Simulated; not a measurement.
# Cost against accuracy in the optics of AsSe (model structure)

Aim: to see which settings the spectrum of AsSe (model structure) depends on, and what each costs. The structure is a model built here, which may or may not match a known phase.

Method: DFT, PBE, plane-wave PAW, default files, scalar-relativistic, independent-particle optical response without local fields.

## 1. Starting point

The cell holds 4 atoms: 2 Se and 2 As. Cell: a = 3.841 Å, b = 3.841 Å, c = 29.924 Å, α = 90.0°, β = 90.0°, γ = 87.2°. All Bi replaced by As in a single layer of BiSe. Vacuum lies along c. The height across the vacuum is the one that the program set for its solve, not the one typed.

Structure file:

```cif
data_structure
_symmetry_space_group_name_H-M 'P 1'
_symmetry_Int_Tables_number 1
_cell_length_a 3.8409
_cell_length_b 3.8409
_cell_length_c 29.9240
_cell_angle_alpha 90.000
_cell_angle_beta 90.000
_cell_angle_gamma 87.158
_cell_volume 440.92
loop_
_atom_site_label
_atom_site_type_symbol
_atom_site_fract_x
_atom_site_fract_y
_atom_site_fract_z
_atom_site_occupancy
Se1 Se 0.96916 0.96916 0.29051 1
Se2 Se 0.47540 0.47540 0.35755 1
As3 As 0.00000 0.00000 0.37519 1
As4 As 0.44456 0.44456 0.27286 1
```

## 2. Relaxation

The structure was built or cut out here, so it is relaxed before any spectrum is computed.

This step: DFT, PBE, plane-wave PAW, default files, scalar-relativistic, relaxation.

input.yaml reads:

```yaml
crystal:
  lattice:
    - [3.84094718, 0.0, 0.0]
    - [0.19045694, 3.83622227, 0.0]
    - [0.0, 0.0, 19.3923721]
  atoms:
    - { symbol: Se, position: [0.96915538, 0.96915538, 0.44827331] }
    - { symbol: Se, position: [0.47540253, 0.47540253, 0.55172669] }
    - { symbol: As, position: [0.0, 0.0, 0.57894845] }
    - { symbol: As, position: [0.44455791, 0.44455791, 0.42105155] }
  periodic: [true, true, false]
kpoints:
  mp_grid: { grid: [7, 7, 1] }
scf:
  occupations: { method: fermi_dirac, width: 0.05 }
hamiltonian:
  xc: pbe
  pseudopotentials: { kind: paw }
output:
  forces: true
  stress: true
relax:
  f_tol: 0.02
  max_steps: 50
  cell: {}
```

Launch:

```console
> dft run input.yaml --threads 4 --pin off --max-ram 8192MiB --backend cpu --events-out ev --progress --plain --runs-dir out
```

Numbers of over 12 decimals in the logs are rounded to 6 here.

Output:

```text
[...]
cell:  # Å, volume = 516.6083 Å³
    - [4.154232, -0.084178, 0]
    - [0.121917, 4.153296, 0]
    - [0, 0, 29.923991]
  atoms:
    - { symbol: Se, position: [1.031069, 1.031069, 0.280336] }
    - { symbol: Se, position: [0.413489, 0.413489, 0.367718] }
    - { symbol: As, position: [-0.053741, -0.053741, 0.357814] }
    - { symbol: As, position: [0.498298, 0.498298, 0.290240] }
[key lines of the parts left out:]
SCF converged after 6 iterations
Free energy (F): -20649.828938 eV
Fermi energy:    -3.556789 eV
P = ½ c Tr σ = 0.0131 N/m
```

It took 77 s on 4 threads of Arm Neoverse V2, shared host; peak memory 0.99 GiB; 4.8 min of CPU time.

With the open boundary the program solves in a cell lengthened to 29.9 Å along the normal; volumes below are of that cell.

Relaxation path (22 of 25):

```tsv
step	energy less that of the first step (eV)	largest force component (eV/Å)	volume (Å³)
1	0.0000	1.2498	440.92
2	-0.3118	0.1976	451.51
3	-0.3670	0.1290	472.91
4	-0.3930	0.0454	464.04
6	-0.3974	0.0063	462.31
7	-0.3978	0.0092	463.66
8	-0.3989	0.0419	467.31
9	-0.4075	0.1803	472.65
10	-0.5072	0.1899	504.01
11	-0.1312	2.2940	542.61
12	-0.5122	0.3254	516.35
14	-0.5591	0.0365	519.23
15	-0.5629	0.0288	517.17
16	-0.5072	0.3527	508.08
17	-0.5661	0.0545	519.14
18	-0.5663	0.0561	518.70
19	-0.5705	0.0128	517.02
20	-0.5709	0.0045	516.42
22*	-0.5742	0.0093	516.11
23	-0.5741	0.0192	516.86
24	-0.5743	0.0024	516.61
25*	-0.5743	0.0024	516.61
```

Relaxation steps marked * repeat the geometry before them on a plane-wave basis chosen anew for their cell, so energy and pressure can jump there. Other such steps can lie between the rows shown. Relaxation steps 11, 16, 23 were tried and not accepted.

Forces are held to the 4 operations that the run works with; a distortion that breaks them can't arise in this run.

```tsv
cell as run	before	after	change
a (Å)	3.841	4.155	+8.2 %
b (Å)	3.841	4.155	+8.2 %
γ (°)	87.16	89.48	+2.7 %
```

The atoms that moved most (Å, along periodic axes as changes of fractional coordinates times the final cell, across vacuum about the mean position):

```tsv
atom	dx	dy	dz	length
As3	-0.230	-0.219	-0.520	0.609
As4	0.230	0.219	0.520	0.609
Se1	0.265	0.252	-0.304	0.476
Se2	-0.265	-0.252	0.304	0.476
```

The relaxation ends with a largest force component of 0.0024 eV/Å.

## 3. Spectrum

With the density converged, the vertical transitions are summed over the zone.

This step: DFT, PBE, plane-wave PAW, default files, scalar-relativistic, independent-particle optical response without local fields.

input.yaml reads:

```yaml
crystal:
  lattice:
    - [4.1542321421, -0.0841777735, 0.0]
    - [0.1219172432, 4.1532958929, 0.0]
    - [0.0, 0.0, 17.61]
  atoms:
    - { symbol: Se, position: [1.0310687823, 1.0310687823, 0.425757207] }
    - { symbol: Se, position: [0.4134891277, 0.4134891277, 0.574242793] }
    - { symbol: As, position: [-0.0537405327, -0.0537405327, 0.5574127664] }
    - { symbol: As, position: [0.4982984427, 0.4982984427, 0.4425872336] }
kpoints:
  mp_grid: { grid: [9, 9, 1] }
scf:
  occupations: { method: fermi_dirac, width: 0.1 }
hamiltonian:
  xc: pbe
  pseudopotentials: { kind: paw }
output:
  optics:
    e_range: [0, 20]
    de: 0.05
    sigma: 0.05
    drude_damping: 0.1
    nscf_kmesh: { grid: [16, 16, 1] }
    bands: { spectra_wanted_up_to: 20 }
```

Output:

```text
[...]
Crystal: 4 atoms, lattice volume = 304.019 Å³
Basis set: ecut = 420 eV, 5911 PW (Γ)
Bands: 38, of which v1, the nominal top of the filled ones, is band 31 counted from 1 (30 counted from 0)
[...]
k-points: 25 of 81
[...]
SCF 1 converged in 10 iterations: F = -20649.827226 eV  dr2 = 9.18e-13
[...]
SCF converged after 10 iterations
Free energy (F): -20649.827226 eV
[...]
Fermi energy:    0.492703 eV
[...]
(head of the table of spectra)
# intraband_term = drude
# n_periodic_directions = 2
# eps1_interband_at_0(xx yy zz xy xz yz) = 70.915314 72.125385 3.957655 -12.186747 -0.117464 -0.111777
# eps1_interband_at_0_completed(xx yy zz) = 70.926820 72.136892 3.968927
# k_sum = mesh_cells
# eps2_relative_error = 0.0061
# drude_weight_relative_error = 0.0064
# eps1_interband_at_0_relative_error = 0.0063
# f_sum_interband_n_eff(xx yy zz) = 19.298708 19.181658 24.586450
# f_sum_interband_n_eff_momentum_only(xx yy zz) = 18.094713 17.958578 24.004505
# fermi_ev = 0.520538
# fermi_mp_grid = 16 16 1
# fermi_mp_shift = 0 0 0
# occupation_method = fermi_dirac
# smearing_width_ev = 1e-1
# drude_damping_ev = 1e-1
# drude_plasma_energy_squared_ev2(xx yy zz xy xz yz) = 23.299644 23.826183 0.000000 -5.302837 0.000000 0.000000
# drude_plasma_energy_ev(xx yy zz) = 4.826970 4.881207 0.000000
# f_sum_intraband_n_eff(xx yy zz) = 5.137312 5.253408 0.000000
# f_sum_n_eff(xx yy zz) = 24.436020 24.435066 24.586450 of n_electrons = 62.000000
```

Elapsed: 2.9 min, on 4 threads; peak memory 3 GiB.

Numbers from this step:

- strongest absorbance peak: 2.108 eV
- peak absorbance: 17.20 %
- bands summed: 153
- spectra valid up to: 29.96 eV
- program's estimate of the k-sum error in Im epsilon: 0.61 %
- electrons in the f-sum: 24.44

The absorbance of the free sheet has structure finer than the step of the table below, so its rows give means over 0.5 eV, whole bins alone (the curve runs from 0.3 to 20 eV). Peaks (eV: height): E ∥ x 0.70: 13.1, 2.10: 17.1, 2.50: 14.9, 5.00: 5.12, 8.50: 10.5, 8.95: 13.9; E ∥ y 0.70: 13.7, 2.10: 16.0, 2.50: 14.2, 5.00: 4.83, 8.50: 10.2, 8.95: 14.5.

The absorbance of the free sheet by photon energy; means over each step:

```tsv
photon energy (eV)	E ∥ x (%)	E ∥ y (%)
1.0	7.35	7.57
1.5	3.28	3.24
2.0	8.45	7.97
2.5	11.2	10.6
3.0	6.13	5.85
3.5	3.84	3.70
4.0	3.24	3.15
4.5	3.59	3.44
5.0	3.83	3.67
5.5	3.09	3.11
6.0	2.98	2.95
6.5	2.85	2.87
7.0	2.88	2.89
7.5	4.18	4.13
8.0	8.37	8.33
8.5	9.02	8.85
9.0	10.4	10.6
9.5	7.81	7.85
10.0	7.11	7.13
10.5	6.84	6.83
11.0	5.40	5.43
11.5	5.13	5.12
12.0	4.79	4.80
12.5	4.57	4.60
13.0	4.29	4.31
13.5	3.55	3.59
14.0	3.61	3.61
14.5	3.01	3.01
15.0	3.18	3.19
15.5	3.22	3.22
16.0	3.08	3.08
16.5	2.58	2.61
17.0	2.68	2.69
17.5	2.06	2.05
18.0	1.94	1.95
18.5	1.74	1.77
19.0	1.81	1.84
19.5	1.52	1.52
```

## 4. Sum at the mesh points, 15×15×1

Without k·p interpolation the sum runs over the mesh points alone, as most programs do it; it is cheaper and noisier.

input.yaml, as its differences from that of step 3:

```diff
@@ -23,3 +23,4 @@
     drude_damping: 0.1
-    nscf_kmesh: { grid: [16, 16, 1] }
+    nscf_kmesh: { grid: [15, 15, 1] }
+    kdotp_interpolation: "off"
     bands: { spectra_wanted_up_to: 20 }
```

Output:

```text
[...]
Crystal: 4 atoms, lattice volume = 304.019 Å³
Basis set: ecut = 420 eV, 5911 PW (Γ)
Bands: 38, of which v1, the nominal top of the filled ones, is band 31 counted from 1 (30 counted from 0)
[...]
k-points: 25 of 81
[...]
SCF 1 converged in 10 iterations: F = -20649.827226 eV  dr2 = 9.18e-13
[...]
SCF converged after 10 iterations
Free energy (F): -20649.827226 eV
[...]
Fermi energy:    0.492703 eV
[...]
(head of the table of spectra)
# intraband_term = drude
# n_periodic_directions = 2
[...]
# eps1_interband_at_0_completed(xx yy zz) = 20.239876 20.567600 3.968975
# k_sum = mesh_points (output.optics.kdotp_interpolation: off)
# f_sum_interband_n_eff(xx yy zz) = 19.194516 19.075086 24.586220
# f_sum_interband_n_eff_momentum_only(xx yy zz) = 17.936320 17.799234 24.005151
# fermi_ev = 0.519737
# fermi_mp_grid = 15 15 1
# fermi_mp_shift = 0 0 0
# occupation_method = fermi_dirac
# smearing_width_ev = 1e-1
# intraband_participation_number = 70.129911 of 225 mesh points
# intraband_mesh_spread = 0.379261
# drude_damping_ev = 1e-1
[...]
# drude_plasma_energy_ev(xx yy zz) = 4.921444 4.969468 0.000000
# intraband_mesh_error_estimate(xx yy zz lowest highest) = +0.071426 +0.068835 none +0.048711 +0.103614
# f_sum_intraband_n_eff(xx yy zz) = 5.340375 5.445107 0.000000
# f_sum_n_eff(xx yy zz) = 24.534891 24.520193 24.586220 of n_electrons = 62.000000
```

The job ended after 68 s (4 threads; peak memory 2.7 GiB; 4.5 min of CPU time).

Numbers from this step:

* spectra valid up to: 30.32 eV
* electrons in the f-sum: 24.53

The sum runs over mesh points 0.10 Å⁻¹ apart with no interpolation, so peaks are partly noise of the mesh, and the Drude plasma energy, a sum over the Fermi surface, isn't converged.

The absorbance of the free sheet, E ∥ x has structure finer than the step of the table below, so its rows give means over 0.5 eV, whole bins alone (the curve runs from 0.3 to 20 eV). Peaks (eV: height): base run 0.70: 13.1, 2.10: 17.1, 2.50: 14.9, 5.00: 5.12, 8.50: 10.5, 8.95: 13.9; sum at the mesh points, 15×15×1 0.40: 19.8, 0.60: 21.6, 0.85: 18.0, 2.05: 21.0, 2.25: 21.6, 2.60: 14.2, 8.95: 14.8.

The runs together, line E ∥ x. The absorbance of the free sheet, E ∥ x by photon energy; means over each step:

```tsv
photon energy (eV)	base run (%)	sum at the mesh points, 15×15×1 (%)
1.0	7.35	7.08
1.5	3.28	3.43
2.0	8.45	8.28
2.5	11.2	10.8
3.0	6.13	6.76
3.5	3.84	3.44
4.0	3.24	3.07
4.5	3.59	3.60
5.0	3.83	3.95
5.5	3.09	3.00
6.0	2.98	3.00
6.5	2.85	2.85
7.0	2.88	2.84
7.5	4.18	4.34
8.0	8.37	8.36
8.5	9.02	9.03
9.0	10.4	10.6
9.5	7.81	6.99
10.0	7.11	7.27
10.5	6.84	7.12
11.0	5.40	5.25
11.5	5.13	5.08
12.0	4.79	4.88
12.5	4.57	4.37
13.0	4.29	4.73
13.5	3.55	3.24
14.0	3.61	3.59
14.5	3.01	3.06
15.0	3.18	3.17
15.5	3.22	3.35
16.0	3.08	2.88
16.5	2.58	2.60
17.0	2.68	2.76
17.5	2.06	2.08
18.0	1.94	1.90
18.5	1.74	1.71
19.0	1.81	1.88
19.5	1.52	1.50
```

## 5. Summary of results

```yaml
strongest_absorbance_peak: 2.11 eV
peak_absorbance: 17.2 %
```

In words: In the base run the highest peak of the absorbance, the carriers’ rise at the lowest energies apart, is 17.2 % of normally incident light, at 2.11 eV (E ∥ x, up to 20 eV). The carriers' damping of 0.1 eV is typed, not computed; it shapes the response at the lowest energies. In the base run the cell is 17.6 Å high, and the in-plane polarisability is (ε − 1) times that height over 4π; a run in another cell uses its own height. The Fermi-Dirac width of 0.1 eV acts as an electron temperature of 1200 K in the carriers' term.

[Logs are printed without paths, hosts, clocks, repeated set-up lines and the standing remarks that a program may print on its own settings, such as how far it seeks lower states.]

[Hosts, paths, dates, database ids (printed as entryN), source tags and the programs' standing remarks are cut or masked in the printed files.]
